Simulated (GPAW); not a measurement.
# BaF2 (Fm-3m): refractive index against wavelength

The refractive index of BaF2 (Fm-3m) below the direct gap (6.86 eV on the mesh) is read from one computed spectrum, n = √(Re ε).

Cell: a, b, c = 4.384, 4.384, 4.384 Å (primitive vectors), 3 atoms.

Method: GPAW 26.7.0, PBE, RPA, k-mesh 9×9×9, local fields up to 60 eV, Lorentzian half width 0.1 eV.

Launch of the response step: `OMP_NUM_THREADS=1 python df.py`. The run took 79 s, its band step included, on 1 thread of Arm Neoverse V1, on a shared host.

```
wavelength (nm)  photon energy E (eV)       n
            633                 1.959  1.5090
            532                 2.331  1.5138
            450                 2.755  1.5205
            405                 3.061  1.5263
            365                 3.397  1.5337
            308                 4.025       ?
            266                 4.661  1.5734
```

In the single-oscillator model n² − 1 = E₀E_d/(E₀² − E²), so 1/(n² − 1) = E₀/E_d − E²/(E₀E_d) is linear in E².

Working, on the rows shown:

| x = E² (eV²) | y = 1/(n² − 1) |
| --- | --- |
| 3.83641 | 0.783036 |
| 5.43137 | 0.774239 |
| 7.59115 | 0.762241 |
| 9.37179 | 0.752111 |
| 11.5384 | 0.739516 |
| 21.7255 | 0.677696 |

Means: x̄ = 9.9158, ȳ = 0.74814. Σ(x − x̄)(y − ȳ) = -1.21, Σ(x − x̄)² = 204.9. Slope = -1.21 / 204.9 = -0.005906; intercept = ȳ − slope · x̄ = 0.80671. Turned back into n, the line misses the rows shown by at most 0.00057.

Predict the last column of the withheld row from the fit.

At x = 16.204 the line gives y = 0.711, that is 1.5513. The run gave 1.5507, so the interpolation is off by 0.00058, 0.9 % of the range in the table.

Refitted with all rows, the slope is -0.005886 and the intercept 0.80661. These give E₀ = √(intercept/−slope) = 11.71 eV and E_d = E₀/intercept = 14.5 eV; E₀ is 1.7 times the direct gap. The electronic limit at long wavelengths, without lattice vibrations, is n = √(1 + 1/intercept) = 1.497. Excitons are left out; PBE gaps are as a rule too small. The values come from a sum over the points of one k-mesh and carry its error, which grows as the direct gap shrinks. This version of GPAW has incomplete matrix elements in the optical limit, which can lower ε − 1 by up to a tenth where first-row anions or d states rule. Spin-orbit coupling is left out.

[Logs are printed without paths, hosts, clocks, repeated set-up lines and the standing remarks that a program may print on its own settings, such as how far it seeks lower states.]
